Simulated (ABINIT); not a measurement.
# A GW chain in ABINIT: PbI2 (P-3m1)

How does a plane-wave GW calculation on PbI2 (P-3m1) run from the first input to the gap?

Calculated with ABINIT 10.8.3; PBE and many-body steps on it, plane waves.

**1. Set-up**

The structure is trigonal, space group P-3m1 (No. 164). Conventional cell: a = 4.555 Å, b = 4.555 Å, c = 6.977 Å, α = 90.00°, β = 90.00°, γ = 120.00°. Nearest to Pb lie 6 I at 3.21 Å. I has 3 Pb at 3.21 Å nearest. Farther neighbours and most contacts between anions are not listed.

The cell and positions come from the Crystallography Open Database and are kept as given unless a step says otherwise. Spin-orbit coupling is left out unless a step names it.

**2. Ground state**

This step: ABINIT 10.8.3; DFT, PBE, plane waves, norm-conserving pseudopotentials.

The ground-state density comes first.

The input, run.abi:

```
acell 3*1.0 Angstrom
rprim 
  4.554999999978 0.000000000005 0.000000000000
  -2.277499999993 3.944745714217 0.000000000000
  0.000000000000 0.000000000000 6.977000000000
ntypat 2
znucl 82 53
natom 3
typat 1 2 2
xred 
  0.000000000000 0.000000000000 0.000000000000
  0.333333333333 0.666666666667 0.265000000000
  0.666666666667 0.333333333333 0.735000000000
pp_dirpath "pseudos"
pseudos "Pb.upf, I.upf"
ecut 34
ngkpt 3 3 4
nshiftk 1
shiftk 0 0 0
kptopt 1
chksymbreak 0
nband 41
occopt 1
tolvrs 1e-08
nstep 60
prtwf 0
optforces 0
optstress 0
indata_prefix "in"
outdata_prefix "out"
tmpdata_prefix "tmp"
```

Run with:

```console
> OMP_NUM_THREADS=1 mpirun -n 4 abinit run.abi > log
```

Numbers of over 12 decimals in the logs are rounded to 6 here.

Log:

```text
.Version 10.8.3 of ABINIT. v10.8.2 released Aug 2026.

 Symmetries : space group P-3 m 1 (#164); Bravais hP (primitive hexag.)
================================================================================
 Values of the parameters that define the memory need of the present run
     intxc =       0    ionmov =       0      iscf =       7    lmnmax =       8
     lnmax =       8     mgfft =      72  mpssoang =       4    mqgrid =    3461
     natom =       3  nloc_mem =       1    nspden =       1   nspinor =       1
    nsppol =       1      nsym =      12    n1xccc =    2501    ntypat =       2
    occopt =       1   xclevel =       2
-    mband =          41        mffmem =           1         mkmem =           3
       mpw =        8022          nfft =      165888          nkpt =          10
================================================================================
  Rough estimation (10% accuracy) of disk space for files :
================================================================================

--------------------------------------------------------------------------------
------------- Echo of variables that govern the present computation ------------
--------------------------------------------------------------------------------
 -outvars: echo values of preprocessed input variables --------
            acell      1.8897261259E+00  1.8897261259E+00  1.8897261259E+00 Bohr

      chksymbreak           0
             ecut      3.40000000E+01 Hartree
-          fftalg         312

              ixc     -101130
              kpt      0.00000000E+00  0.00000000E+00  0.00000000E+00
                       3.33333333E-01  0.00000000E+00  0.00000000E+00
                       3.33333333E-01  3.33333333E-01  0.00000000E+00
                       0.00000000E+00  0.00000000E+00  2.50000000E-01
                       3.33333333E-01  0.00000000E+00  2.50000000E-01
                      -3.33333333E-01  0.00000000E+00  2.50000000E-01
                       3.33333333E-01  3.33333333E-01  2.50000000E-01
                       0.00000000E+00  0.00000000E+00  5.00000000E-01
                       3.33333333E-01  0.00000000E+00  5.00000000E-01
                       3.33333333E-01  3.33333333E-01  5.00000000E-01
         kptrlatt        3    0    0      0    3    0      0    0    4
          kptrlen      2.58231075E+01
P           mkmem           3
            natom           3
            nband          41
            ngfft          48      48      72
             nkpt          10
            nstep          60
             nsym          12
           ntypat           2
              occ      2.000000  2.000000  2.000000  2.000000  2.000000  2.000000
                       2.000000  2.000000  2.000000  2.000000  2.000000  2.000000
                       2.000000  2.000000  2.000000  2.000000  2.000000  2.000000
                       2.000000  2.000000  2.000000  2.000000  2.000000  2.000000
                       2.000000  2.000000  2.000000  2.000000  2.000000  2.000000
                       2.000000  2.000000  2.000000  2.000000  2.000000  2.000000
                       0.000000  0.000000  0.000000  0.000000  0.000000
        optforces           0
        optstress           0
            prtwf           0
            rprim      4.5550000000E+00  5.0000000000E-12  0.0000000000E+00
                      -2.2775000000E+00  3.9447457142E+00  0.0000000000E+00
[...]
spgroup         164

           tolvrs      1.00000000E-08

             xred      0.0000000000E+00  0.0000000000E+00  0.0000000000E+00
[...]
znucl       82.00000   53.00000

================================================================================

 chkinp: Checking input parameters for consistency.

================================================================================
== DATASET  1 ==================================================================
-   mpi_nproc: 4, omp_nthreads: 1 (-1 if OMP is not activated)

--- !DatasetInfo
iteration_state: {dtset: 1, }
dimensions: {natom: 3, nkpt: 10, mband: 41, nsppol: 1, nspinor: 1, nspden: 1, mpw: 8022, }
cutoff_energies: {ecut:  34.0, pawecutdg:  -1.0, }
electrons: {nelect:   7.20000000E+01, charge:   0.00000000E+00, occopt:   1.00000000E+00, tsmear:   1.00000000E-02, }

 Real(R)+Recip(G) space primitive vectors, cartesian coordinates (Bohr,Bohr^-1):
 R(1)=  8.6077025  0.0000000  0.0000000  G(1)=  0.1161750  0.0670737  0.0000000
 R(2)= -4.3038513  7.4544890  0.0000000  G(2)=  0.0000000  0.1341474  0.0000000
 R(3)=  0.0000000  0.0000000 13.1846192  G(3)=  0.0000000  0.0000000  0.0758460
 Unit cell volume ucvol=  8.4600459E+02 bohr^3
 Angles (23,13,12)=  9.00000000E+01  9.00000000E+01  1.20000000E+02 degrees

 getcut: wavevector=  0.0000  0.0000  0.0000  ngfft=  48  48  72
         ecut(hartree)=     34.000   => boxcut(ratio)=   2.08046

--- Pseudopotential description ------------------------------------------------
- Pb Generated using ONCVPSP code by D. R. Hamann
- 82.00000  22.00000  220131                  znucl, zion, pspdat
12 -101130 3 -1 1692                          pspcod,pspxc,lmax,lloc,mmax
     nproj     2     2     2     1
  pspatm : epsatm=   27.21822286
         --- l  ekb(1:nproj) -->
[...]
3    9.337611
 pspatm: atomic psp has been read  and splines computed

- I Generated using ONCVPSP code by D. R. Hamann
- 53.00000  25.00000  220131                  znucl, zion, pspdat
12 -101130 3 -1 1188                          pspcod,pspxc,lmax,lloc,mmax
     nproj     2     2     2     2
  pspatm : epsatm=   25.72445091
         --- l  ekb(1:nproj) -->
[...]
pspatm: atomic psp has been read  and splines computed

   5.66403298E+03                                ecore*ucvol(ha*bohr**3)
--------------------------------------------------------------------------------

_setup2: Arith. and geom. avg. npw (full set) are    8005.694    8005.687

================================================================================

--- !BeginCycle
iteration_state: {dtset: 1, }
solver: {iscf: 7, nstep: 60, nline: 4, wfoptalg: 0, }
tolerances: {tolvrs: 1.00E-08, }

     iter   Etot(hartree)      deltaE(h)  residm     vres2
 ETOT  1  -833.17011746263    -8.332E+02 9.715E-01 4.782E+02
 ETOT  2  -834.89802061943    -1.728E+00 4.525E-03 2.300E+01
 ETOT  3  -834.90237222769    -4.352E-03 1.840E-03 3.465E+00
 ETOT  4  -834.90314390228    -7.717E-04 2.371E-04 5.054E-01
 ETOT  5  -834.90319980005    -5.590E-05 1.903E-04 4.996E-02
 ETOT  6  -834.90320131217    -1.512E-06 4.015E-05 8.864E-03
 ETOT  7  -834.90320160464    -2.925E-07 4.655E-05 1.536E-03
 ETOT  8  -834.90320167308    -6.844E-08 9.349E-06 1.570E-04
 ETOT  9  -834.90320168011    -7.034E-09 1.202E-05 1.379E-05
 ETOT 10  -834.90320168059    -4.757E-10 2.304E-06 1.395E-07
 ETOT 11  -834.90320168056     2.740E-11 3.107E-06 2.844E-09

 At SCF step   11       vres2   =  2.84E-09 < tolvrs=  1.00E-08 =>converged.

--- !ResultsGS
iteration_state: {dtset: 1, }
comment   : Summary of ground state results
lattice_vectors:
- [  8.6077025,   0.0000000,   0.0000000, ]
- [ -4.3038513,   7.4544890,   0.0000000, ]
- [  0.0000000,   0.0000000,  13.1846192, ]
lattice_lengths: [   8.60770,    8.60770,   13.18462, ]
lattice_angles: [ 90.000,  90.000, 120.000, ] # degrees, (23, 13, 12)
lattice_volume:   8.4600459E+02
convergence: {deltae:  2.740E-11, res2:  2.844E-09, residm:  3.107E-06, diffor:  0.000E+00, }
etotal    :  -8.34903202E+02
entropy   :   0.00000000E+00
fermie    :   1.45742009E-01
cartesian_stress_tensor: null
pressure_GPa: null
xred      :
- [  0.0000E+00,   0.0000E+00,   0.0000E+00, Pb]
- [  3.3333E-01,   6.6667E-01,   2.6500E-01,  I]
- [  6.6667E-01,   3.3333E-01,   7.3500E-01,  I]
cartesian_forces: null
force_length_stats: {min: null, max: null, mean: null, }

 Integrated electronic density in atomic spheres:
 ------------------------------------------------
 Atom  Sphere_radius  Integrated_density
[...]
2        2.00000         20.72757426
    3        2.00000         20.72757426
================================================================================

 ----iterations are completed or convergence reached----

 Mean square residual over all n,k,spin=   96.952E-10; max=  31.074E-07
 reduced coordinates (array xred) for    3 atoms
       0.000000000000      0.000000000000      0.000000000000
       0.333333333333      0.666666666667      0.265000000000
       0.666666666667      0.333333333333      0.735000000000
 rms dE/dt=  0.0000E+00; max dE/dt=  0.0000E+00; dE/dt below (all hartree)
    1       0.000000000000      0.000000000000      0.000000000000
    2       0.000000000000      0.000000000000      0.000000000000
    3       0.000000000000      0.000000000000      0.000000000000

 cartesian coordinates (angstrom) at end:
    1      0.000000     0.000000     0.000000
    2     -2.67e-12     2.629830     1.848905
    3      2.277500     1.314915     5.128095
 length scales=  1.889726125908  1.889726125908  1.889726125908 bohr
              =  1.000000000000  1.000000000000  1.000000000000 angstroms
 prteigrs : about to open file out_EIG
 Fermi (or HOMO) energy (hartree) =   0.14574   Average Vxc (hartree)=  -0.31566
 Eigenvalues (hartree) for nkpt=  10  k points:
 kpt#   1, nband= 41, wtk=  0.02778, kpt=  0.0000  0.0000  0.0000 (reduced coord)
  -6.29121   -6.29118   -4.96336   -4.33295   -4.33292   -4.33264   -4.33264   -4.33261
  -4.33261   -2.82076   -2.82052   -2.82052   -1.46207   -1.46197   -1.46197   -1.46084
  -1.46084   -1.46049   -1.46049   -1.45981   -1.45926   -1.45926   -0.44671   -0.44671
  -0.44633   -0.44594   -0.44594   -0.30387   -0.27665   -0.10757    0.10345    0.10829
   0.10829    0.11160    0.11160    0.11956    0.23685    0.26997    0.26997    0.38184
   0.42296
 prteigrs : prtvol=0 or 1, do not print more k-points.

--- !EnergyTerms
iteration_state     : {dtset: 1, }
comment             : Components of total free energy in Hartree
kinetic             :  2.68706956003780E+02
hartree             :  3.12403015620969E+02
xc                  : -1.13202460945239E+02
Ewald energy        : -3.64183929011416E+02
psp_core            :  6.69503811814990E+00
local_psp           : -9.46641846907084E+02
non_local_psp       :  1.32002544028048E+00
total_energy        : -8.34903201680558E+02
total_energy_eV     : -2.27188734989358E+04
band_energy         : -1.37958410183035E+02

== END DATASET(S) ==============================================================
================================================================================

 -outvars: echo values of variables after computation  --------
           etotal     -8.3490320168E+02
            nband          41
             nkpt          10
          spgroup         164
 [... the other variables as echoed above ...]

 Calculation completed.
```

Wall time 51 s (4 MPI ranks of Arm Neoverse V1, shared host); peak memory 0.43 GiB.

This step gave:

- total energy: -22718.8735 eV
- gap: 2.234 eV
- k of the valence top: 0, 0, 0.5
- k of the conduction bottom: 0, 0, 0.5
- least direct gap: 2.234 eV

The gap is direct, at (0.000, 0.000, 0.500).

[end of part 1 of 3]

[Paths, hosts, dates, memory and timing lines, banners, echoed tables and standing remarks are left out of the program output.]

[Logs are printed without paths, hosts, clocks, repeated set-up lines and the standing remarks that a program may print on its own settings, such as how far it seeks lower states.]

[Runs of the session that timed out or met a known fault of the program may be left out.]

[Hosts, paths, dates, database ids (printed as entryN), source tags and the programs' standing remarks are cut or masked in the printed files.]

[G0W0 gaps are taken among the corrected bands and points alone; a level outside them can change the order at an edge.]

[Where the unnamed code stands beside ABINIT at settings called matched, ABINIT's density can come from a denser mesh and the files from another edition; pairs whose starting gaps differed by over 0.03 eV were left out, so agreement reads better than it is.]
